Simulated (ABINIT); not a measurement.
BiOBr (P4/nmm), treated twice.

The database entry behind the starting cell differs from later determinations by our own check (0.1 to 0.3 % short, probably kX units), so it need not match the best structure at ambient conditions.

It takes space group P4/nmm (No. 129, tetragonal). Conventional cell: a = 3.916 Å, b = 3.916 Å, c = 8.077 Å, α = 90.00°, β = 90.00°, γ = 90.00°. Bi has 4 O at 2.32 Å and 4 Br at 3.18 Å nearest. Nearest to Br lie 4 Bi at 3.18 Å. O has 4 Bi at 2.32 Å nearest. Farther neighbours and most contacts between anions are not listed.

```
Bi Br O
1.0
     3.91600    0.00000    0.00000
     0.00000    3.91600    0.00000
     0.00000    0.00000    8.07700
Bi Br O
2 2 2
Direct
  0.00000 0.50000 0.15400
  0.50000 0.00000 0.84600
  0.00000 0.50000 0.65300
  0.50000 0.00000 0.34700
  0.00000 0.00000 0.00000
  0.50000 0.50000 0.00000
```

The cell and positions come from the Crystallography Open Database and are kept as given unless a step says otherwise. Spin-orbit coupling is left out unless a run names it.

The first (ABINIT, G0W0 on PBEsol, norm-conserving files, 4×4×2 mesh, 139 bands, screening to 108.8 eV, Godby-Needs plasmon pole) moved the gap on the mesh from 2.21 eV to 3.64 eV.

Question: What gap does the second give (ABINIT, QSGW on PBEsol, norm-conserving files, 4×4×2 mesh, 139 bands, screening to 108.8 eV, Godby-Needs plasmon pole, carried to self-consistency)?

3.79 eV, that is +0.15 eV from the first. Updating levels and orbitals weakens the screening, and without vertex terms the gap overshoots.

A denser mesh or path gives a starting gap of 2.10 eV: the GW mesh misses a band edge, so its gaps are not the fundamental one.

The 4×4×2 mesh is coarse for this cell, which bears on the long-range parts of exchange and screening.

Wall times in the study that this comes from, which may hold more runs than are used here (ABINIT, PBEsol, BiBrO, 6 atoms, cutoff 42 Ha), all on 24 MPI ranks of Arm Neoverse N1, shared host:

| run | k-mesh | bands | screening cutoff | frequencies | runs | wall time |
| --- | --- | --- | --- | --- | --- | --- |
| SCF | 6×6×4 | – | – | – | 1 | 2.1 min |
| states at fixed density | 4×4×2 | 151 | – | – | 1 | 2.3 min |
| screening | 4×4×2 | 139 | 4 Ha | plasmon pole | 1 | 4.1 min |
| G0W0 self-energy | 4×4×2 | 139 | 4 Ha | plasmon pole | 1 | 27 s |
| QSGW self-energy, one cycle | 4×4×2 | 139 | 4 Ha | plasmon pole | 8 | 7 to 9.9 min each |
| screening, one cycle | 4×4×2 | 139 | 4 Ha | plasmon pole | 14 | 49 s to 2.9 min each |

Each time is that of one step. Some steps read the files of earlier runs, which need not all be listed here.

[Paths, hosts, dates, memory and timing lines, banners, echoed tables and standing remarks are left out of the program output.]

[Logs are printed without paths, hosts, clocks, repeated set-up lines and the standing remarks that a program may print on its own settings, such as how far it seeks lower states.]

[Runs of the session that timed out or met a known fault of the program may be left out.]

[Hosts, paths, dates, database ids (printed as entryN), source tags and the programs' standing remarks are cut or masked in the printed files.]

[G0W0 gaps are taken among the corrected bands and points alone; a level outside them can change the order at an edge.]

[Where the unnamed code stands beside ABINIT at settings called matched, ABINIT's density can come from a denser mesh and the files from another edition; pairs whose starting gaps differed by over 0.03 eV were left out, so agreement reads better than it is.]
